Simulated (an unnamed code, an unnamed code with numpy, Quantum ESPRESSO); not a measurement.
# Quantum ESPRESSO and the unnamed code on the carriers of CaC2, part 4 of 4

Wanted: the same band-edge quantities of CaC2 from two programs at one cell.

Quantum ESPRESSO 7.5 and the unnamed code; DFT PBEsol, scalar-relativistic, plane waves, PseudoDojo stringent norm-conserving pseudopotentials (the session's first sound run).

So far, bulk modulus (GPa): step 6 (deformation potentials, Quantum ESPRESSO) 61.9.

## (8) Modes, infrared intensities and the static constant, Quantum ESPRESSO

The dynamical matrix is diagonalised with the sum rule, and the modes' dipoles give the ionic part of the static constant.

The input, dynmat.in:

```
&INPUT
  fildyn = 'g.dyn'
  asr    = 'simple'
  fileig = 'dynmat.eig'
  lperm  = .true.
/
```

Run with:

```bash
> dynmat.x -in dynmat.in > dynmat.out
```

Numbers of over 12 decimals in the logs are rounded to 6 here.

Log:

```text
[banner, memory and clock lines left out]
Program DYNMAT v.7.5

     Reading Dynamical Matrix from file g.dyn
     ...Force constants read
     ...epsilon and Z* read
     A direction for q was not specified:TO-LO splitting will be absent

     Polarizability (A^3 units)
     multiply by 0.496312 for Clausius-Mossotti correction
         9.791791   -0.000000   -0.000000
        -0.000000   13.863278    0.000000
        -0.000000    0.000000   10.912180

     IR activities are in (D/A)^2/amu units

# mode   [cm-1]    [THz]      IR
    1     -0.00   -0.0000    0.0000
    2     -0.00   -0.0000    0.0000
    3     -0.00   -0.0000    0.0000
    4    220.95    6.6239    0.0000
    5    259.93    7.7924    8.4607
    6    264.47    7.9286    7.5751
    7    278.24    8.3413    9.2589
    8    314.96    9.4424    0.0000
    9   1882.36   56.4318    0.0000

Electronic dielectric permittivity tensor (relative, adimensional)
         3.587303   -0.000000   -0.000000
        -0.000000    4.663119    0.000000
        -0.000000    0.000000    3.883345

 ... with zone-center polar mode contributions
         8.444303    0.000000   -0.000000
         0.000000   10.279165   -0.000000
        -0.000000   -0.000000    9.246986

00     0.000000   0.000000   )
 ( -0.000000   0.000000    -0.000000   0.000000    -0.707107   0.000000   )
 ( -0.000000   0.000000    -0.000000   0.000000     0.707107   0.000000   )
     freq (    9) =      56.431817 [THz] =    1882.362809 [cm-1]
 ( -0.000000   0.000000     0.000000   0.000000     0.000000   0.000000   )
 ( -0.000000   0.000000     0.707107   0.000000    -0.000000   0.000000   )
 (  0.000000   0.000000    -0.707107   0.000000     0.000000   0.000000   )
 **************************************************************************
```

Unit eigenvectors of the mass-weighted matrix after the sum rule; no LO-TO term. Modes at Γ, with each element's share of the kinetic energy:

| mode | frequency (cm⁻¹) | symmetry | Ca % | C % |
| --- | --- | --- | --- | --- |
| 1 | 0.0 | B_1u I | 63 | 37 |
| 2 | 0.0 | B_2u I | 63 | 37 |
| 3 | 0.0 | B_3u I | 63 | 37 |
| 4 | 221.0 | B_1g R | 0 | 100 |
| 5 | 259.9 | B_3u I | 37 | 63 |
| 6 | 264.5 | B_2u I | 37 | 63 |
| 7 | 278.2 | B_1u I | 37 | 63 |
| 8 | 315.0 | B_2g R | 0 | 100 |
| 9 | 1882.4 | A_g R | 0 | 100 |

Displacements in mode 4 (221.0 cm⁻¹), the largest set to 1:
```
Ca1  0.00  0.00  0.00
C2   1.00  0.00  0.00
C3  -1.00  0.00  0.00
```

Displacements in mode 9 (1882.4 cm⁻¹), the largest set to 1:
```
Ca1  0.00  0.00  0.00
C2   0.00  1.00  0.00
C3   0.00 -1.00  0.00
```

Each mode apart, no LO-TO term. Lines of the infrared spectrum (strongest = 100):

| position (cm⁻¹) | label | IR intensity, relative |
| --- | --- | --- |
| 221 | B_1g R | 0.0 |
| 260 | B_3u I | 91 |
| 264 | B_2u I | 82 |
| 278 | B_1u I | 100 |
| 315 | B_2g R | 0.0 |
| 1882 | A_g R | 0.0 |

ε₀ (ions relaxed, fixed cell):

```
 8.44  0.00  0.00
 0.00 10.28  0.00
 0.00  0.00  9.25
```

The highest mode in this list at Γ, 1882.4 cm⁻¹, is mostly motion of C (100 % of the kinetic energy). The strongest infrared line lies at 278 cm⁻¹ (B_1u I), followed by 260 (B_3u I) and 264 (B_2u I).

## (9) Bands over the whole zone, the unnamed code

This step: DFT PBEsol, scalar-relativistic, plane waves, PAW (unnamed code).

The input, input.yaml:

```yaml
crystal:
  lattice:
    - [-1.865517651, 2.422785114, 2.630573866]
    - [1.865517651, -2.422785114, 2.630573866]
    - [1.865517651, 2.422785114, -2.630573866]
  atoms:
    - { symbol: Ca, position: [0.0, 0.0, 0.0] }
    - { symbol: C, position: [0.3703811193, 0.5, 0.8703811193] }
    - { symbol: C, position: [0.6296188807, 0.5, 0.1296188807] }
kpoints:
  mp_grid: { grid: [8, 8, 8] }
  band_path:
    path:
      - [[0.0, 0.0, 0.0], [0.5, 0.5, -0.5], [0.37572966, 0.62427034, -0.37572966]]
      - [[-0.37572966, 0.37572966, 0.37572966], [0.0, 0.0, 0.0], [0.4620649, -0.4620649, 0.4620649]]
      - [[0.5379351, 0.4620649, -0.4620649], [0.5, 0.5, -0.5]]
      - [[0.0, 0.0, 0.0], [0.0, 0.5, 0.0], [0.25, 0.25, 0.25], [0.5, 0.0, 0.0], [0.0, 0.0, 0.0], [0.0, 0.0, 0.5], [0.25, 0.25, 0.25]]
    npoints: 8
hamiltonian:
  xc: pbesol
scf:
  occupations: { method: gaussian, width: 0.01 }
  n_extra_bands: 9
output:
  eigenvalues: true
  boltztrap: { nscf_kmesh: [12, 12, 12] }
checkpoint:
  read: start.run
  write: ck
  compress: false
  write_wavefunctions: false
  write_every: 100000
```

Run with:

```bash
> dft run input.yaml --threads 4 --pin off --max-ram 9216MiB --backend cpu --events-out ev --progress --plain --runs-dir out
```

Log:

```text
Warning: checkpoint.read: basis.xc_grid differs: saved 2, current 1 (points along each axis for each point of the dense box; where the key is left out runs that use forces, runs that use the stress, dielectric runs by a finite field, finite-displacement phonons, runs of phonons.displacement_patterns under a GGA or a meta-GGA, phonons by method: dfpt, dielectric runs by the response, runs on support functions, runs on [...]
[...]
--- Band table (eV; the first three rows and the last of 95) ---
  k-point 0: bands = [... 5 lower, 2.1733, 2.2248, 3.9579, 4.2091, 6.6607, 8.0227, 10.1579, 10.4492, ... 5 higher]
  k-point 1: bands = [... 5 lower, 1.4864, 2.8261, 3.8059, 4.0319, 6.9011, 8.4489, 10.3080, 10.4567, ... 5 higher]
  k-point 2: bands = [... 5 lower, 1.0257, 3.1120, 3.5488, 3.7943, 7.1404, 8.9950, 10.4990, 11.0752, ... 5 higher]
  k-point 94: bands = [... 5 lower, 1.0310, 2.2489, 3.3645, 3.6035, 8.8325, 9.3726, 11.2180, 11.9409, ... 5 higher]
[key lines of the parts left out:]
SCF converged after 7 iterations
Free energy (F): -2286.885951 eV
Fermi energy:    5.579200 eV
```

It took 3.4 s on 4 threads; peak memory 0.38 GiB; 13 s of CPU time.

Numbers from this step:

```yaml
free_energy: -2286.8860 eV
energy_per_atom: -762.2953 eV
gap_on_the_ground_state_mesh: 2.163 eV
direct_gap_on_the_ground_state_mesh: 2.452 eV
```

Electronic bands along the path, in eV, zero at the Fermi level of the run; v1 is the highest filled band, c1 the lowest empty one:

```csv
point,v4,v3,v2,v1,c1,c2,c3,c4
Γ,-3.41,-3.35,-1.62,-1.37,1.08,2.44,4.58,4.87
halfway,-4.14,-3.80,-2.10,-1.77,3.05,3.66,3.78,6.11
X,-4.55,-3.33,-2.21,-1.98,3.25,3.79,5.64,6.36
halfway,-4.57,-3.27,-2.28,-2.08,3.64,3.89,5.38,6.05
F2,-4.60,-3.10,-2.85,-1.83,4.14,4.56,4.72,5.39
jump to Σ0,-4.60,-3.10,-2.85,-1.83,4.14,4.56,4.72,5.39
halfway,-4.18,-3.63,-2.12,-1.49,2.17,3.89,4.09,5.82
Γ,-3.41,-3.35,-1.62,-1.37,1.08,2.44,4.58,4.87
halfway,-5.18,-2.61,-2.03,-1.13,2.77,4.39,5.01,5.47
Y0,-4.61,-3.32,-2.13,-1.99,3.28,3.86,5.51,6.34
jump to U0,-4.61,-3.32,-2.13,-1.99,3.28,3.86,5.51,6.34
halfway,-4.56,-3.33,-2.19,-1.98,3.26,3.81,5.61,6.36
X,-4.55,-3.33,-2.21,-1.98,3.25,3.79,5.64,6.36
jump to Γ,-3.41,-3.35,-1.62,-1.37,1.08,2.44,4.58,4.87
halfway,-4.01,-3.61,-2.06,-1.76,2.09,3.53,4.66,5.47
R,-4.51,-4.01,-2.43,-1.89,3.20,5.21,5.66,6.05
halfway,-4.48,-3.72,-2.56,-1.82,2.77,4.17,5.47,6.66
W,-4.46,-3.11,-3.01,-1.76,2.62,3.27,5.28,6.78
halfway,-5.06,-2.84,-2.66,-1.54,3.49,3.50,5.40,5.66
S,-5.51,-2.81,-2.12,-1.30,3.66,4.35,5.17,5.85
halfway,-4.82,-2.43,-1.89,-1.79,2.26,3.50,4.51,5.47
Γ,-3.41,-3.35,-1.62,-1.37,1.08,2.44,4.58,4.87
halfway,-4.55,-2.47,-2.03,-1.78,1.56,3.42,4.92,5.50
T,-4.57,-2.54,-2.25,-1.87,1.36,2.72,6.12,6.12
halfway,-4.52,-2.84,-2.66,-1.80,2.15,2.68,6.09,6.71
W,-4.46,-3.11,-3.01,-1.76,2.62,3.27,5.28,6.78
```

The electronic bands as a text plot (rows in eV, shown from -5.5 to 5.6 only; labels by their first letter):

```
    5.3 | +      + +   +  +  ++  +  ++ ++ ++++++ +  +    ++     +
    4.9 |+   +    ++    +++++++++  + ++  +      + +  ++++++
    4.4 |++       ++++ ++ ++  +++   +           +++++++
    3.9 |  ++  +++++  +      +   ++   +   +    +   +
    3.5 |   ++++++  +  +    +  ++++  +     ++++++++ +     +
    3.0 |  ++           +           +  +++   ++         ++ ++   +
    2.6 |+++         +   +++  +    +  +   +++      + +++     ++++
    2.1 | +           +      +       +              +
    1.6 |              +    +       +                +   +++  +
    1.2 |+              ++++       +                  +++   ++
    0.7 |
    0.3 |
   -0.2 |
   -0.7 |
   -1.1 |                     **                 **
   -1.6 |****      ***********  *  ***     ******  ********    **
   -2.1 | *********   **    ******* *******      ****    ******
   -2.5 |         * **     * **        ****    **  ***   ******
   -3.0 |         **           *           ********   ***      **
   -3.4 |**   **** ********     ******     *
   -3.9 |  ***         *   *        *******          ****
   -4.4 |   ****** ****     *     *   *******            **  ****
   -4.8 |         *          *  **           **     *      **
   -5.3 |                     **               *****
         Γ      XF|Σ      Γ     YX|Γ    R   W    S    Γ      T  W
```

The path shows an indirect gap of 2.18 eV (valence top between Γ and Y0, conduction bottom at Γ). The least direct gap is 2.45 eV.

## (10) Effective masses, the unnamed code

input.yaml, the sections that differ from step 9:

```yaml
kpoints:
  mp_grid: { grid: [8, 8, 8] }
output:
  eigenvalues: true
  eigenstates:
    kpoints:
      - [0.0, 0.0, 0.0]
      - [-0.002375251, 0.002375251, 0.002375251]
      - [0.003084786, -0.003084786, 0.003084786]
      - [0.003349351, 0.003349351, -0.003349351]
      - [0.000501717, -0.000501717, 0.003860829]
      - [-0.003860829, 0.003860829, -0.000501717]
      - [0.000688793, 0.004047905, -0.000688793]
      - [-0.004047905, -0.000688793, 0.004047905]
      [... 204 more points cut here ...]
# crystal, hamiltonian, scf, checkpoint: as in step 9
```

Log:

```text
[...]
Crystal: 3 atoms, lattice volume = 47.558 Å³
Basis set: ecut = 420 eV, 927 PW (Γ)
Bands: 18, of which v1, the nominal top of the filled ones, is band 9 counted from 1 (8 counted from 0)
Symmetry: 8 space group operations
[...]
k-points: 95 of 512
[...]
--- Band table (eV; the first three rows and the last of 95) ---
  k-point 0: bands = [... 5 lower, 2.1733, 2.2248, 3.9579, 4.2091, 6.6607, 8.0227, 10.1579, 10.4492, ... 5 higher]
  k-point 1: bands = [... 5 lower, 1.4864, 2.8261, 3.8059, 4.0319, 6.9011, 8.4489, 10.3080, 10.4567, ... 5 higher]
  k-point 2: bands = [... 5 lower, 1.0257, 3.1120, 3.5488, 3.7943, 7.1404, 8.9950, 10.4990, 11.0752, ... 5 higher]
  k-point 94: bands = [... 5 lower, 1.0310, 2.2489, 3.3645, 3.6035, 8.8325, 9.3726, 11.2180, 11.9409, ... 5 higher]
[key lines of the parts left out:]
SCF converged after 7 iterations
Free energy (F): -2286.885951 eV
Fermi energy:    5.579200 eV
```

Run time: 2.7 s. Hardware: 4 threads; peak memory 0.38 GiB; 9.9 s of CPU time.

This step gave:

- gap: 2.151 eV
- least direct gap at the extrema: 2.452 eV

Principal masses from central differences at 0.008 and 0.03 1/Å; none where several bands meet, where no mass tensor could be fitted or where the gap at the point is too small for a parabola. Band extrema:

```csv
band,point,k1,k2,k3,valleys in the zone,degeneracy,E - E_VBM (eV),direct gap there (eV),m1 (m_e),m2 (m_e),m3 (m_e),DOS mass of one valley (m_e),conductivity mass (m_e),non-parabolicity (1/eV)
conduction,Γ,0,0,0,1,1,2.151,2.452,0.385,0.572,1.35,0.667,0.589,-
conduction,T,0,0,-0.5,2,1,2.435,3.231,0.382,0.393,2.58,0.729,0.541,-
valence,Γ-Y_0 0.57,0.2656,-0.2656,0.2656,2,1,0,4.252,0.538,1.97,2.98,1.47,1.11,-
valence,Γ,0,0,0,1,1,-0.3001,2.452,0.889,1.51,2.03,1.4,1.32,-
```

Cartesian directions of the cell. Directional masses, by row:

| band | point | branch from the edge | offset from the edge (eV) | m along 100 (m_e) | m along 010 (m_e) | m along 001 (m_e) | m along 110 (m_e) | m along 101 (m_e) | m along 011 (m_e) | m along 111 (m_e) |
| --- | --- | --- | --- | --- | --- | --- | --- | --- | --- | --- |
| conduction | Γ | 1 | 0 | 1.34 | 0.572 | 0.385 | 0.805 | 0.598 | 0.46 | 0.589 |
| conduction | T | 1 | 0 | 0.754 | 0.625 | 0.383 | 2.57 | 0.507 | 0.474 | 0.873 |
| valence | Γ-Y_0 0.57 | 1 | 0 | 1.98 | 0.537 | 3.02 | 0.846 | 2.34 | 0.913 | 1.11 |
| valence | Γ | 1 | 0 | 1.51 | 0.889 | 2.03 | 1.12 | 1.73 | 1.24 | 1.32 |

The refined gap is 2.151 eV, 12 meV under the value on the ground-state mesh, which misses an extremum.

## (11) Transport from the interpolated bands, the unnamed code

This step: DFT PBEsol, scalar-relativistic, plane waves, PAW (unnamed code with numpy post-processing).

This step gave:

```yaml
hole_density_of_states_mass_at_300_k: 2.23 m_e, all valleys
gap_used: 2.151 eV
```

Mean of the diagonal. The Seebeck coefficient by n-type doping:

| n-type doping (cm^-3) | 300 K (μV/K) | 600 K (μV/K) | 900 K (μV/K) |
| --- | --- | --- | --- |
| 1.0e17 | -640 | -741 | -819 |
| 1.0e18 | -442 | -543 | -620 |
| 3.0e18 | -349 | -449 | -526 |
| 1.0e19 | -249 | -347 | -424 |
| 3.0e19 | -166 | -257 | -333 |
| 1.0e20 | -92 | -170 | -241 |
| 3.0e20 | -53.4 | -118 | -176 |
| 1.0e21 | -49.3 | -90.5 | -123 |

Mean of the diagonal. Table of Seebeck coefficient by p-type doping:

```csv
p-type doping (cm^-3),300 K (μV/K),600 K (μV/K),900 K (μV/K)
1.0e17,798,891,952
1.0e18,600,692,754
3.0e18,505,598,659
1.0e19,402,494,555
3.0e19,309,400,461
1.0e20,212,299,359
3.0e20,132,210,269
1.0e21,67.2,126,179
```

Settings: bands on 12×12×12 points, 1647 star functions (5 a point), sums on 63×72×77; no shift of the gap.

The thermal density-of-states mass of electrons, 0.67 mₑ, agrees with 0.67 mₑ from the curvature and the valley count.

## (12) Deformation potentials, the unnamed code

Numbers from this step:

* modulus for uniform scaling (Voigt): 64.1 GPa
* conduction volume potential: 6.942 eV, from the deepest semicore band
* valence volume potential: 3.912 eV, from the deepest semicore band
* longitudinal constants: 111.3, 149.2, 128.1 GPa, along x, y and z of the run's Cartesian frame, ions relaxed
* effective acoustic potentials: 7.27, 4.14 eV, electrons and holes, as the scattering model takes them: the volume part, with a shear part where a uniaxial potential or b and d were obtained; below cubic symmetry the r.m.s. over the strain directions that were run, each counted once
* bulk modulus: 61.8 GPa
* volume deformation potential of the gap: 3.029 eV, dE_gap/dlnV
* pressure coefficient of the gap: -53 meV/GPa

Central differences at +-0.005; hydro per unit volume strain; mean over a degenerate set; potential at the nuclei: smooth potential under a Gaussian of 0.2 Å, mean over atoms; neither reference gives absolute potentials. Deformation, by row:

```csv
strain,band,point,kx (Å⁻¹),ky (Å⁻¹),kz (Å⁻¹),"dE/d(strain), from the electrostatic potential at the nuclei (eV)",the same from the deepest semicore band (eV),lowest branch less the mean (eV),highest branch less the mean (eV)
hydro,conduction,Γ,0,0,0,4.466,6.942,-,-
hydro,conduction,T,0.842,-0.648,0,4.201,6.676,-,-
hydro,valence,Γ-Y_0 0.57,0,-0.689,0,1.437,3.912,-,-
xx,conduction,Γ,0,0,0,5.956,8.128,-,-
xx,conduction,T,0.842,-0.648,0,3.314,5.486,-,-
xx,valence,Γ-Y_0 0.57,0,-0.689,0,3.376,5.547,-,-
yy,conduction,Γ,0,0,0,1.464,3.957,-,-
yy,conduction,T,0.842,-0.648,0,5.679,8.172,-,-
yy,valence,Γ-Y_0 0.57,0,-0.689,0,-0.333,2.159,-,-
zz,conduction,Γ,0,0,0,5.981,8.756,-,-
zz,conduction,T,0.842,-0.648,0,3.606,6.38,-,-
zz,valence,Γ-Y_0 0.57,0,-0.689,0,1.217,3.992,-,-
```

One per cent more volume, by uniform scaling, moves the gap of 2.15 eV by +30 meV.

## (13) Zone-centre phonons and dielectric response, the unnamed code

Phonons follow from the second derivative of the energy, found here by linear response.

This step: DFT PBEsol, scalar-relativistic, plane waves, PAW (unnamed code).

input.yaml, the sections that differ from step 10:

```yaml
scf:
  occupations: { method: fixed }
output:
  eigenvalues: true
phonons:
  method: dfpt
  dielectric: true
  rigid_motions: translations
# crystal, kpoints, hamiltonian: as in step 10
# checkpoint: removed
```

Log:

```text
[...]
Crystal: 3 atoms, lattice volume = 47.558 Å³
Basis set: ecut = 420 eV, 927 PW (Γ), exchange–correlation on 54×54×54 points (8 copies of the dense FFT grid, shifted against one another)
Bands: 13, of which v1, the nominal top of the filled ones, is band 9 counted from 1 (8 counted from 0)
Symmetry: 8 space group operations
k-points: 260 of 512 (irreducible under 1 space group operation, time reversal used)
[...]
optical modes at Γ + LO–TO along q̂ = [1.0000, 0.0000, 0.0000]:
      ω (cm⁻¹)  modes    IR ((D/Å)²/amu)
[...]
optical modes at Γ + LO–TO along q̂ = [0.0000, 1.0000, 0.0000]:
      ω (cm⁻¹)  modes    IR ((D/Å)²/amu)
[...]
optical modes at Γ + LO–TO along q̂ = [0.0000, 0.0000, 1.0000]:
      ω (cm⁻¹)  modes    IR ((D/Å)²/amu)
[...]
264.19      1             7.5648
        315.18      1             0.0000
        429.18      1             9.2536
       1884.93      1             0.0000
[key lines of the parts left out:]
SCF converged after 9 iterations
Free energy (F): -2286.885943 eV
Fermi energy:    4.497668 eV
```

Elapsed: 48 s, on 4 threads; peak memory 0.85 GiB.

Numbers from this step:

```
free energy : -2286.8859 eV
VBM k       : 0.25, -0.25, 0.25
CBM k       : 0, 0, 0
point group : mmm
```

ε∞:

```
3.58 0.00 0.00
0.00 4.67 0.00
0.00 0.00 3.88
```

ε₀ (ions relaxed, fixed cell):

```
 8.44  0.00  0.00
 0.00 10.29  0.00
 0.00  0.00  9.25
```

Born charge (rows field, columns displacement) (e), principal values of the symmetric part by kind of site:

```
atom  atoms with these values    low  middle   high   mean
 Ca1                        1   2.22    2.35   2.45   2.34
  C2                        2  -1.23   -1.17  -1.11  -1.17
```

In full for C2:

```
-1.11  0.00  0.00
 0.00 -1.17  0.00
 0.00  0.00 -1.23
```

The ions raise the dielectric constant from 4.04 to 9.33, as means over the axes. At Γ itself the modes leave out the LO-TO term; with it the longitudinal polar modes lie above their transverse partners.

## (14) Outcome

```
gap                                     : 2.13 (Quantum ESPRESSO), 2.15 (unnamed code) eV
electron conductivity mass              : 0.589 (Quantum ESPRESSO), 0.589 (unnamed code) mₑ
Seebeck, n-type 1e19 cm⁻³, 300 K        : -249 (Quantum ESPRESSO), -249 (unnamed code) µV/K
Seebeck, p-type 1e19 cm⁻³, 300 K        : 401 (Quantum ESPRESSO), 402 (unnamed code) µV/K
volume deformation potential of the gap : 3.04 (Quantum ESPRESSO), 3.03 (unnamed code) eV
pressure coefficient of the gap         : -52.9 (Quantum ESPRESSO), -53 (unnamed code) meV/GPa
bulk modulus                            : 61.9 (Quantum ESPRESSO), 61.8 (unnamed code) GPa
ε∞                                      : 4.04 (Quantum ESPRESSO), 4.04 (unnamed code)
static dielectric constant              : 9.32 (Quantum ESPRESSO), 9.33 (unnamed code)
```

The gaps differ by 21 meV. Among the quantities of the table that exceed 0.2 in their units, and the masses, the largest relative difference is in the gap (0.9 %), and the median over these 9 is 0.2 %. The programs use different potentials, which explains part of the differences. Potentials of a single edge depend on each program's reference level, so only differences of edges are ranked here. The runs shown took, of CPU time, 3.4 min in the unnamed code, on shared hosts. The structure was relaxed in Quantum ESPRESSO beforehand. The strained runs behind the potentials are not shown. Semilocal functionals usually give gaps that are too small, and light masses that are too light along with them. Principal masses come from a fit over all directions and scatter against single directions by up to about 15 % where the bands are not parabolic. Below cubic symmetry pressure strains the axes unequally, so the pressure coefficient is built from the potentials along the axes and differs from −a/B.

[Launcher and loader lines and one remark on files are left out of these logs.]

[Logs are printed without paths, hosts, clocks, repeated set-up lines and the standing remarks that a program may print on its own settings, such as how far it seeks lower states.]

[Hosts, paths, dates, database ids (printed as entryN), source tags and the programs' standing remarks are cut or masked in the printed files.]
